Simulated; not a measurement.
## Collinear magnetic orders of CrAgS2

Aim: find out whether CrAgS2 carries moments, and which collinear order costs least.

Method: PBEsol with U = 3.5 eV on Cr d; plane-wave spin-polarised DFT, collinear, default PAW files, self-consistent single point.

The experiments to compare with:

For AgCrS2, monoclinic (polycrystalline, solid state reaction, 1.5 K), “Magneto-elastic coupling and unconventional magnetic ordering in triangular multiferroic AgCrS2” (2010, arxiv:1009.2616) gives, by neutron powder diffraction, magnetic refinement: moment (ordered Cr3+ moment) 2.66 ± 0.02 μB.

## Step 1: The structure

Symmetry: Cm, No. 8, monoclinic system. The conventional cell has a = 13.872 Å, b = 3.543 Å, c = 6.040 Å, α = 90.00°, β = 98.08°, γ = 90.00°. Nearest to Cr lie 6 S at 2.39 to 2.44 Å. Nearest to Cr lie 6 S at 2.38 to 2.44 Å. Nearest to Ag lie 4 S at 2.43 to 2.73 Å. Nearest to Ag lie 4 S at 2.44 to 2.74 Å. S has 3 Cr at 2.38 to 2.39 Å and 1 Ag at 2.43 Å nearest. Nearest to S lie 3 Cr at 2.40 Å and 1 Ag at 2.44 Å. Farther neighbours and most contacts between anions are not listed.

## Step 2: Order 1, typed as ferro ++++

The first start has every moment pointing the same way.

input.yaml

```yaml
crystal:
  lattice:
    - [8.5335114523, -1.7714530717, 0.0]
    - [8.5335114523, 1.7714530717, 0.0]
    - [-7.1720310159, 0.0, 9.7215998803]
  atoms:
    - { symbol: Cr, position: [0.000296, 0.000296, 0.504292], spin: 3.0 }
    - { symbol: Cr, position: [0.49886, 0.49886, 0.246246], spin: 3.0 }
    - { symbol: Cr, position: [0.000332, 0.000332, 0.004251], spin: 3.0 }
    - { symbol: Cr, position: [0.4989115, 0.4989115, 0.746292], spin: 3.0 }
    - { symbol: Ag, position: [0.771335, 0.771335, 0.807032] }
    - { symbol: Ag, position: [0.2667965, 0.2667965, 0.558766] }
    - { symbol: Ag, position: [0.771316, 0.771316, 0.307041] }
    - { symbol: Ag, position: [0.2668395, 0.2668395, 0.058764] }
    - { symbol: S, position: [0.5942745, 0.5942745, 0.661497] }
    - { symbol: S, position: [0.088895, 0.088895, 0.407486] }
    - { symbol: S, position: [0.5942575, 0.5942575, 0.161485] }
    - { symbol: S, position: [0.088957, 0.088957, 0.907543] }
    - { symbol: S, position: [0.4044665, 0.4044665, 0.837653] }
    - { symbol: S, position: [0.898631, 0.898631, 0.58375] }
    - { symbol: S, position: [0.4044255, 0.4044255, 0.337664] }
    - { symbol: S, position: [0.898575, 0.898575, 0.083638] }
magnetization:
  spin_polarized: true
kpoints:
  mp_grid: { grid: [10, 10, 4] }
hamiltonian:
  xc: pbesol
  hubbard: { sites: [{ species: Cr, l: d, u_eff: 3.5 }] }
scf:
  occupations: { method: fermi_dirac, width: 0.02 }
checkpoint:
  write: ground.run
  compress: false
  write_wavefunctions: false
  write_every: 100000
```

Run with:

```sh
> dft run input.yaml --threads 32 --pin off --max-ram 143360MiB --backend cuda --events-out ev --progress --plain --runs-dir out
```

Numbers of over 12 decimals in the logs are rounded to 6 here.

Output:

```text
basis.fft_grid_basis auto: the FFT boxes are laid along the combinations [[1, -1, 0], [0, 1, 0], [1, 0, 1]] of the cell's own vectors, 3.543, 8.715 and 9.975 Å long. The dense box has 24×60×72 points. Along the cell's own vectors, as sized, it would have 60×60×81, 2.81 times as many. Of the 2 symmetry operations that the crystal satisfies within crystal.symmetry.tolerance (time reversal apart; of a slab, those that k [...]
Cr: projections on atomic orbitals take those of the free atom [Ne] 3s2 3p6 3d5 4s1, of charge +0.00 (hamiltonian.pseudopotentials.projection_atoms); the dataset's partial waves leave at most 7.0e-7 of an orbital's norm unspanned inside its sphere
Ag: projections on atomic orbitals take those of the free atom [Ar 3d10] 4s2 4p6 4d10 5s1, of charge +0.00 (hamiltonian.pseudopotentials.projection_atoms); the dataset's partial waves leave at most 1.2e-5 of an orbital's norm unspanned inside its sphere
S: projections on atomic orbitals take those of the free atom [Ne] 3s2 3p4, of charge +0.00 (hamiltonian.pseudopotentials.projection_atoms); the dataset's partial waves leave at most 1.6e-7 of an orbital's norm unspanned inside its sphere
Engine: dft, aarch64-unknown-linux-gnu
Pseudopotentials: kind: paw
Pseudopotential: Cr, paw, valence charge 14, recommended cutoff 420 eV (normal), Cr.paw
Pseudopotential: Ag, paw, valence charge 19, recommended cutoff 420 eV (normal), Ag.paw
Pseudopotential: S, paw, valence charge 6, recommended cutoff 420 eV (normal), S.paw
Functional definition: PBEsol
  exchange = pbesol_x
  correlation = pbesol_c
concurrent solve slots: 30 of 32 are kept, ahead of what memory takes: no pass of the eigensolver takes more rounds on 30
[...]
Crystal: 16 atoms, lattice volume = 293.917 Å³
Basis set: ecut = 420 eV, 5713 PW (Γ), FFT grids on a1−a2, a2, a1+a3
Bands: 116, of which v1, the nominal top of the filled ones, is band 90 counted from 1 (89 counted from 0)
Symmetry: 2 space group operations
Space group: Cm (ITA 8), of the structure as read, at distance tolerance 6.6e-5 Å
Magnetic group: BNS 8.32 (UNI 39), of the structure as read, at distance tolerance 6.6e-5 Å
k-points: 117 of 400 (time reversal used)
Non-local potential: Cr, projectors of the file, l = 0: 3, l = 1: 2, l = 2: 3, l = 3: 1
Non-local potential: Ag, projectors of the file, l = 0: 3, l = 1: 2, l = 2: 2, l = 3: 1
Non-local potential: S, projectors of the file, l = 0: 2, l = 1: 2, l = 2: 2
PAW form: soft (Blöchl's): semilocal exchange-correlation on the pseudo side does not see the compensation charge
PAW frozen core: Cr, regenerated for the run's functional, and the local potential with it (the file was generated under x = pbe(κ = 0.804, μ = 0.219515), c = pbe(β = 0.066725))
PAW frozen core: Ag, regenerated for the run's functional, and the local potential with it (the file was generated under x = pbe(κ = 0.804, μ = 0.219515), c = pbe(β = 0.066725))
PAW frozen core: S, regenerated for the run's functional, and the local potential with it (the file was generated under x = pbe(κ = 0.804, μ = 0.219515), c = pbe(β = 0.066725))
PAW one-centre angular grid: Cr, 590 points (default); XC on 64 Gauss nodes
PAW one-centre angular grid: Ag, 590 points (default); XC on 64 Gauss nodes
PAW one-centre angular grid: S, 110 points (default); XC on 64 Gauss nodes
Initial density: superposition of atomic densities (chi_scale 0.1, normalization cell, long waves kept (reshape's long-wave potential 0.20 eV rms))
Starting moments: Σ|m| = 12 μB on 4 of 16 sites
Initial wavefunctions: pseudopotential atomic-orbital guess
[...]
Functional: x = pbesol(κ = 0.804, μ = 0.123457), c = pbesol(β = 0.046)
SCF iter   1: F=—  HF=-50566.562013 eV  |F-HF|=—  |Δ(HF+E_count)|=         —  Δρ=5.40e-2 (↑5.40e-2 ↓3.23e-2)  dr2=5.69e1  dr2_m=1.29e0  M=12.098 μB ∫|m|=16.415 μB  β_m=1.00  ethr=3.10e-3  ⟨swp⟩=6.0  Hψ=102155  notcnv=0  defer=113
preconditioner: auto → Kerker (q_TF=auto, 2.514 Å⁻¹)  [metal: Δε(μ)=0.001 eV  Ē_g=7.788 eV  σ=0.020 eV  W_gap=0.01  n_scr=80 (ndim 8)  ℏωp=23.3 eV  f_vac=0.001  D(μ)=2.78/eV (n_scr^D=10)]
spin=Collinear: Kerker preconditioning applied to the charge; magnetization (m = ρ↑ − ρ↓) channel mixes plain (no charge-response kernel on spin).
SCF iter   2: F=—  HF=-50564.377226 eV  |F-HF|=—  |Δ(HF+E_count)|=    2.18e0  Δρ=2.24e-2 (↑2.24e-2 ↓1.75e-2)  dr2=1.16e1  dr2_m=2.91e-1  M=12.000 μB ∫|m|=15.869 μB  β_m=0.30  ethr=3.10e-3  ⟨swp⟩=3.1  Hψ=50632  notcnv=0  defer=3397
preconditioner: auto → Resta (q_TF=auto, 2.514 Å⁻¹)  ε∞=8.8  [insulator: Δε(μ)=0.352 eV  Ē_g=8.361 eV  σ=0.020 eV  W_gap=1.00  n_scr=80 (ndim 8)  ℏωp=23.3 eV  f_vac=0.001  D(μ)=0.00/eV (n_scr^D=0)  ε∞_Penn≈8.8]
spin=Collinear: Resta preconditioning applied to the charge; magnetization (m = ρ↑ − ρ↓) channel mixes plain (no charge-response kernel on spin).
SCF iter   3: F=—  HF=-50563.865811 eV  |F-HF|=—  |Δ(HF+E_count)|=   5.11e-1  Δρ=1.37e-2 (↑1.37e-2 ↓1.16e-2)  dr2=5.50e0  dr2_m=1.32e-1  M=12.000 μB ∫|m|=15.911 μB  β_m=0.30  ethr=3.10e-3  ⟨swp⟩=2.0  Hψ=34211  notcnv=0  defer=3401
[...]
SCF iter  15: F=—  HF=-50563.811461 eV  |F-HF|=—  |Δ(HF+E_count)|=   1.80e-3  Δρ=6.71e-4 (↑6.31e-4 ↓6.71e-4)  dr2=7.69e-6  dr2_m=1.14e-3  M=12.000 μB ∫|m|=15.201 μB  β_m=0.30  ethr=4.71e-8  ⟨swp⟩=2.0  Hψ=46971  notcnv=0  defer=3391
Mixer restart at iter 15: flushing history
spin-set hold released at iteration 15 (site moments contracting): the magnetisation degrees of freedom join the quasi-Newton model from the next iteration; the mixer history was flushed
SCF iter  16: F=—  HF=-50563.812693 eV  |F-HF|=—  |Δ(HF+E_count)|=   1.23e-3  Δρ=6.81e-4 (↑6.81e-4 ↓5.44e-4)  dr2=8.03e-5  dr2_m=1.01e-3  M=12.000 μB ∫|m|=15.174 μB  β_m=0.65  ethr=4.27e-9  ⟨swp⟩=2.8  Hψ=46750  notcnv=0  defer=3391
SCF iter  17: F=—  HF=-50563.815139 eV  |F-HF|=—  |Δ(HF+E_count)|=   2.45e-3  Δρ=3.82e-4 (↑1.66e-4 ↓3.82e-4)  dr2=2.54e-4  dr2_m=1.67e-4  M=12.000 μB ∫|m|=15.102 μB  β_m=0.73  ethr=4.27e-9  ⟨swp⟩=3.3  Hψ=61844  notcnv=0  defer=3395
SCF iter  18: F=—  HF=-50563.815671 eV  |F-HF|=—  |Δ(HF+E_count)|=   5.32e-4  Δρ=1.05e-4 (↑1.05e-4 ↓4.99e-5)  dr2=1.89e-5  dr2_m=1.45e-5  M=12.000 μB ∫|m|=15.032 μB  β_m=0.85  ethr=4.27e-9  ⟨swp⟩=3.0  Hψ=59531  notcnv=0  defer=3414
SCF iter  19: F=—  HF=-50563.815687 eV  |F-HF|=—  |Δ(HF+E_count)|=   1.63e-5  Δρ=4.17e-5 (↑4.17e-5 ↓2.23e-5)  dr2=1.53e-5  dr2_m=3.76e-7  M=12.000 μB ∫|m|=15.028 μB  β_m=0.87  ethr=4.27e-9  ⟨swp⟩=2.1  Hψ=45053  notcnv=0  defer=3416
SCF iter  20: F=—  HF=-50563.815685 eV  |F-HF|=—  |Δ(HF+E_count)|=   1.55e-6  Δρ=1.59e-5 (↑1.59e-5 ↓7.24e-6)  dr2=1.69e-6  dr2_m=7.01e-8  M=12.000 μB ∫|m|=15.027 μB  β_m=0.71  ethr=4.27e-9  ⟨swp⟩=2.0  Hψ=31633  notcnv=0  defer=3416
iter 21 met the thresholds in force, and the SCF goes on: an eigenvalue changes by 0.99 meV, over its tolerance of 0.50 meV (output.eigenvalues, Limitations)
SCF iter  21: F=-50563.815685 eV  HF=-50563.815685 eV  |F-HF|=4.30e-8  |Δ(HF+E_count)|=   1.57e-7  Δρ=2.39e-6 (↑2.39e-6 ↓1.23e-6)  dr2=4.62e-8  dr2_m=2.51e-9  M=12.000 μB ∫|m|=15.026 μB  β_m=0.66  ethr=5.56e-11  ⟨swp⟩=1.9  Hψ=74018  notcnv=0
SCF iter  22: F=-50563.815685 eV  HF=-50563.815685 eV  |F-HF|=8.88e-9  |Δ(HF+E_count)|=   4.55e-9  Δρ=1.32e-6 (↑1.32e-6 ↓6.17e-7)  dr2=1.13e-8  dr2_m=7.12e-10  M=12.000 μB ∫|m|=15.026 μB  ethr=2.57e-11  ⟨swp⟩=1.0  Hψ=70256  notcnv=0
SCF 1 converged in 22 iterations: F = -50563.815685 eV  dr2 = 1.13e-8
  greatest PAW one-centre occupation: 1.001 electrons in one spin orbital (limit 2), on the Ag atom at site 4 (counted from 0), in its partial waves of l = 0
SCF converged after 22 iterations
an eigenvalue changed by more than its tolerance at an iteration that met the thresholds in force, so the SCF went on 1 time: the last check found none over its tolerance
Magnetization: 12.0000 μB (96.0000 up, 84.0000 down)
Absolute magnetization: 15.0293 μB (∫|ρ↑−ρ↓|, with the PAW one-centre terms)
Spin contamination: 0.7030 ħ² per cell (⟨S²⟩ above its minimum at these occupations)
Per-site moments (μB) at R_I (Å): [(2.929840, 0.984891), (2.925240, 0.983011), (2.929738, 0.984874), (2.924879, 0.982925), (-0.020499, 1.003205), (-0.019058, 1.007914), (-0.020499, 1.003192), (-0.019088, 1.007804), (-0.154131, 0.982925), (-0.167898, 0.988254), (-0.154205, 0.983011), (-0.167845, 0.988289), (-0.122856, 1.004399), (-0.111281, 1.002782), (-0.122909, 1.004571), (-0.111302 [...]
Free energy (F): -50563.815685 eV
Harris-Foulkes:  -50563.815685 eV  (|F-HF|=8.88e-9)
Internal energy: -50563.815685 eV  (E = F + TS)
E sigma→0 (E₀):  -50563.815685 eV
Entropy (-TS):   -0.000000 eV (-0.000 meV/atom)
Fermi energy:    10.091479 eV
--- Per-component energies (eV) ---
  E_band       = -2385.442595
  E_kinetic    = 4328.541433
  E_local      = -20350.137021  (includes V_loc(G=0)·N_el)
  E_nonlocal   = 900.198202
  E_hartree    = 8873.675581
  E_xc         = -2049.152970
  E_vxc        = -2334.619976  (∫ρ·V_xc dr)
  E_hubbard    = 7.692755  (on-site DFT+U / exact-exchange correction)
  E_vhub       = -17.654110  (the Hubbard potential's part of the band-sum identity)
  E_paw        = -24695.780703  (= ΣΔE_a)
  E_vpaw       = -2659.131090  (= ΣTr[D̂ρ^β])
  E_aug_tail   = 0.002648  (compensation charges beyond the density's cutoff)
  E_ewald      = -17581.282159
  E_core_change = 2.426549  (= ΣΔE_core)
  E_smearing   = -0.000000  (= −TS)
  E_closure    = 0.000000  (closes the sum)
  Σ components = -50563.815685   (vs F -50563.815685, Δ=0.00e0)
Occupation matrices written to <dir>
```

Run time: 11 s. Hardware: 1 × NVIDIA GB200 with 32 threads of Arm Neoverse V2, shared host; peak memory 2.4 GiB; 2.5 min of CPU time.

Site moment by atom:

```tsv
atom	site moment (μB)
Cr1	2.93
Cr2	2.93
Cr3	2.93
Cr4	2.92
Ag5	-0.02
Ag6	-0.02
Ag7	-0.02
Ag8	-0.02
S9	-0.15
S10	-0.17
S11	-0.15
S12	-0.17
S13	-0.12
S14	-0.11
S15	-0.12
S16	-0.11
```

The run ends ferromagnetic, with moments up to 2.93 μB.

## Step 3: Order 2, typed as antiferro ++−−

Now an order with opposed moments, at the same cutoff and smearing.

To compare like with like, the orbital state of the lowest run so far is carried over.

input.yaml

```yaml
crystal:
  lattice:
    - [8.5335114523, -1.7714530717, 0.0]
    - [8.5335114523, 1.7714530717, 0.0]
    - [-7.1720310159, 0.0, 9.7215998803]
  atoms:
    - { symbol: Cr, position: [0.000296, 0.000296, 0.504292], spin: 3.0 }
    - { symbol: Cr, position: [0.49886, 0.49886, 0.246246], spin: 3.0 }
    - { symbol: Cr, position: [0.000332, 0.000332, 0.004251], spin: -3.0 }
    - { symbol: Cr, position: [0.4989115, 0.4989115, 0.746292], spin: -3.0 }
    - { symbol: Ag, position: [0.771335, 0.771335, 0.807032] }
    - { symbol: Ag, position: [0.2667965, 0.2667965, 0.558766] }
    - { symbol: Ag, position: [0.771316, 0.771316, 0.307041] }
    - { symbol: Ag, position: [0.2668395, 0.2668395, 0.058764] }
    - { symbol: S, position: [0.5942745, 0.5942745, 0.661497] }
    - { symbol: S, position: [0.088895, 0.088895, 0.407486] }
    - { symbol: S, position: [0.5942575, 0.5942575, 0.161485] }
    - { symbol: S, position: [0.088957, 0.088957, 0.907543] }
    - { symbol: S, position: [0.4044665, 0.4044665, 0.837653] }
    - { symbol: S, position: [0.898631, 0.898631, 0.58375] }
    - { symbol: S, position: [0.4044255, 0.4044255, 0.337664] }
    - { symbol: S, position: [0.898575, 0.898575, 0.083638] }
magnetization:
  spin_polarized: true
kpoints:
  mp_grid: { grid: [10, 10, 4] }
hamiltonian:
  xc: pbesol
  hubbard:
    occupation_matrices:
      a0_more:
        matrix:
          - [0.928, 0.0839, 0.0, 0.1244, 0.0]
          - [0.0839, 0.863, 0.0, -0.1832, 0.0]
          - [0.0, 0.0, 0.5886, 0.0, 0.1488]
          - [0.1244, -0.1832, 0.0, 0.7132, 0.0]
          - [0.0, 0.0, 0.1488, 0.0, 0.9293]
      a0_less:
        matrix:
          - [0.0861, -0.0329, 0.0, -0.0498, 0.0]
          - [-0.0329, 0.1143, 0.0, 0.079, 0.0]
          - [0.0, 0.0, 0.2325, 0.0, -0.058]
          - [-0.0498, 0.079, 0.0, 0.1795, 0.0]
          - [0.0, 0.0, -0.058, 0.0, 0.0862]
      a1_more:
        matrix:
          - [0.9242, 0.0839, 0.0, 0.1293, 0.0]
          - [0.0839, 0.8697, 0.0, -0.1787, 0.0]
          - [0.0, 0.0, 0.5838, 0.0, 0.1455]
          - [0.1293, -0.1787, 0.0, 0.7107, 0.0]
          - [0.0, 0.0, 0.1455, 0.0, 0.9324]
      a1_less:
        matrix:
          - [0.0868, -0.0331, 0.0, -0.0522, 0.0]
          - [-0.0331, 0.112, 0.0, 0.0787, 0.0]
          - [0.0, 0.0, 0.2331, 0.0, -0.0564]
          - [-0.0522, 0.0787, 0.0, 0.1807, 0.0]
          - [0.0, 0.0, -0.0564, 0.0, 0.0858]
      a2_more:
        matrix:
          - [0.928, 0.0839, 0.0, 0.1245, 0.0]
          - [0.0839, 0.8632, 0.0, -0.1831, 0.0]
          - [0.0, 0.0, 0.5884, 0.0, 0.1487]
          - [0.1245, -0.1831, 0.0, 0.7131, 0.0]
          - [0.0, 0.0, 0.1487, 0.0, 0.9294]
      a2_less:
        matrix:
          - [0.0861, -0.0329, 0.0, -0.0499, 0.0]
          - [-0.0329, 0.1142, 0.0, 0.079, 0.0]
          - [0.0, 0.0, 0.2326, 0.0, -0.058]
          - [-0.0499, 0.079, 0.0, 0.1795, 0.0]
          - [0.0, 0.0, -0.058, 0.0, 0.0861]
      a3_more:
        matrix:
          - [0.9242, 0.0839, 0.0, 0.1293, 0.0]
          - [0.0839, 0.8697, 0.0, -0.1788, 0.0]
          - [0.0, 0.0, 0.5839, 0.0, 0.1456]
          - [0.1293, -0.1788, 0.0, 0.7106, 0.0]
          - [0.0, 0.0, 0.1456, 0.0, 0.9323]
      a3_less:
        matrix:
          - [0.0868, -0.0332, 0.0, -0.0522, 0.0]
          - [-0.0332, 0.112, 0.0, 0.0787, 0.0]
          - [0.0, 0.0, 0.2332, 0.0, -0.0564]
          - [-0.0522, 0.0787, 0.0, 0.1808, 0.0]
          - [0.0, 0.0, -0.0564, 0.0, 0.0859]
    sites:
      - { site: 0, l: d, u_eff: 3.5, starting_ns: [{ spin: up, occupation_matrix: a0_more }, { spin: down, occupation_matrix: a0_less }] }
      - { site: 1, l: d, u_eff: 3.5, starting_ns: [{ spin: up, occupation_matrix: a1_more }, { spin: down, occupation_matrix: a1_less }] }
      - { site: 2, l: d, u_eff: 3.5, starting_ns: [{ spin: up, occupation_matrix: a2_less }, { spin: down, occupation_matrix: a2_more }] }
      - { site: 3, l: d, u_eff: 3.5, starting_ns: [{ spin: up, occupation_matrix: a3_less }, { spin: down, occupation_matrix: a3_more }] }
scf:
  occupations: { method: fermi_dirac, width: 0.02 }
  lower_state_search: "off"
checkpoint:
  write: ground.run
  compress: false
  write_wavefunctions: false
  write_every: 100000
```

Output:

```text
[...]
Crystal: 16 atoms, lattice volume = 293.917 Å³
Basis set: ecut = 420 eV, 5713 PW (Γ), FFT grids on a1−a2, a2, a1+a3
Bands: 116, of which v1, the nominal top of the filled ones, is band 90 counted from 1 (89 counted from 0)
Symmetry: 2 space group operations
[...]
k-points: 117 of 400 (time reversal used)
[...]
Starting moments: Σ|m| = 12 μB on 4 of 16 sites
Starting magnetic order: compensated ferrimagnet; no operation exchanges its spin sublattices
[...]
SCF iter   1: F=—  HF=-50567.296536 eV  |F-HF|=—  |Δ(HF+E_count)|=         —  Δρ=3.56e-2 (↑3.56e-2 ↓3.56e-2)  dr2=3.68e1  dr2_m=8.11e-1  M=0.000 μB ∫|m|=14.573 μB  β_m=1.00  ethr=3.10e-3  ⟨swp⟩=6.0  Hψ=103558  notcnv=0  defer=265
[...]
SCF iter   2: F=—  HF=-50565.034045 eV  |F-HF|=—  |Δ(HF+E_count)|=    2.26e0  Δρ=1.83e-2 (↑1.83e-2 ↓1.83e-2)  dr2=7.77e0  dr2_m=1.27e-1  M=0.000 μB ∫|m|=14.538 μB  β_m=0.30  ethr=3.10e-3  ⟨swp⟩=2.0  Hψ=39197  notcnv=0  defer=4543
[...]
SCF iter  15: F=—  HF=-50563.807316 eV  |F-HF|=—  |Δ(HF+E_count)|=   1.40e-4  Δρ=1.54e-4 (↑1.54e-4 ↓1.54e-4)  dr2=4.87e-7  dr2_m=6.40e-5  M=0.000 μB ∫|m|=14.756 μB  β_m=0.30  ethr=3.52e-10  ⟨swp⟩=3.0  Hψ=45240  notcnv=0  defer=5000
[...]
spin-set hold released at iteration 15 (site moments' squared step at or under half its running peak, from the soft ceiling on): the magnetisation degrees of freedom join the quasi-Newton model from the next iteration; the mixer history was flushed
SCF iter  16: F=—  HF=-50563.807404 eV  |F-HF|=—  |Δ(HF+E_count)|=   8.77e-5  Δρ=1.41e-4 (↑1.41e-4 ↓1.41e-4)  dr2=3.14e-6  dr2_m=5.29e-5  M=0.000 μB ∫|m|=14.750 μB  β_m=0.50  ethr=2.71e-10  ⟨swp⟩=2.8  Hψ=42740  notcnv=0  defer=5000
[...]
SCF iter  20: F=-50563.807581 eV  HF=-50563.807581 eV  |F-HF|=3.93e-8  |Δ(HF+E_count)|=   1.77e-8  Δρ=1.78e-6 (↑1.76e-6 ↓1.78e-6)  dr2=4.32e-8  dr2_m=1.18e-9  M=0.000 μB ∫|m|=14.720 μB  ethr=5.56e-11  ⟨swp⟩=2.0  Hψ=48204  notcnv=0
SCF 1 converged in 20 iterations: F = -50563.807581 eV  dr2 = 4.32e-8
[...]
SCF converged after 20 iterations
Magnetization: 0.0000 μB (90.0000 up, 90.0000 down)
Absolute magnetization: 14.7280 μB (∫|ρ↑−ρ↓|, with the PAW one-centre terms)
[...]
Per-site moments (μB) at R_I (Å): [(2.904750, 0.984891), (2.898190, 0.983011), (-2.904709, 0.984874), (-2.897786, 0.982925), (-0.00221368, 1.003205), (-0.00669005, 1.007914), (0.00217735, 1.003192), (0.00669206, 1.007804), (-0.052615, 0.982925), (-0.165120, 0.988254), (0.052556, 0.983011), (0.165053, 0.988289), (0.123671, 1.004399), (0.039890, 1.002782), (-0.123751, 1.004571), (-0.039921 [...]
Free energy (F): -50563.807581 eV
[...]
Internal energy: -50563.807581 eV  (E = F + TS)
E sigma→0 (E₀):  -50563.807581 eV
Fermi energy:    10.197567 eV
[...]
--- Specified on-site occupations, and those of the state reported ---
  electrons in the specified blocks: 18.8799 specified, 18.8864 found
  site 0 (l=d) ↑: largest change of an orbital's occupation 0.0188; electrons 4.0221 specified, 4.0105 found; spectral distance 0.0153
  site 2 (l=d) ↓: largest change of an orbital's occupation 0.0187; electrons 4.0221 specified, 4.0105 found; spectral distance 0.0151
[...]
Occupation matrices written to <dir>
```

It took 7.3 s on 1 × NVIDIA GB200 with 32 threads; peak memory 2.3 GiB.

Site moment by atom:

```tsv
atom	site moment (μB)
Cr1	2.90
Cr2	2.90
Cr3	-2.90
Cr4	-2.90
Ag5	0.00
Ag6	-0.01
Ag7	0.00
Ag8	0.01
S9	-0.05
S10	-0.17
S11	0.05
S12	0.17
S13	0.12
S14	0.04
S15	-0.12
S16	-0.04
```

The run ends antiferromagnetic, with moments up to 2.90 μB, 0.506 meV an atom above the first run in free energy.

(Continued in part 2 of 3.)

[Logs and program files are shortened in this print: banners, set-up blocks, solver, clock and traceback lines can be left out without a mark of their own.]

[Logs are printed without paths, hosts, clocks, repeated set-up lines and the standing remarks that a program may print on its own settings, such as how far it seeks lower states.]

[Hosts, paths, dates, database ids (printed as entryN), source tags and the programs' standing remarks are cut or masked in the printed files.]

[Where a cell is said to come from a database of computed structures, the database is the Materials Project.]
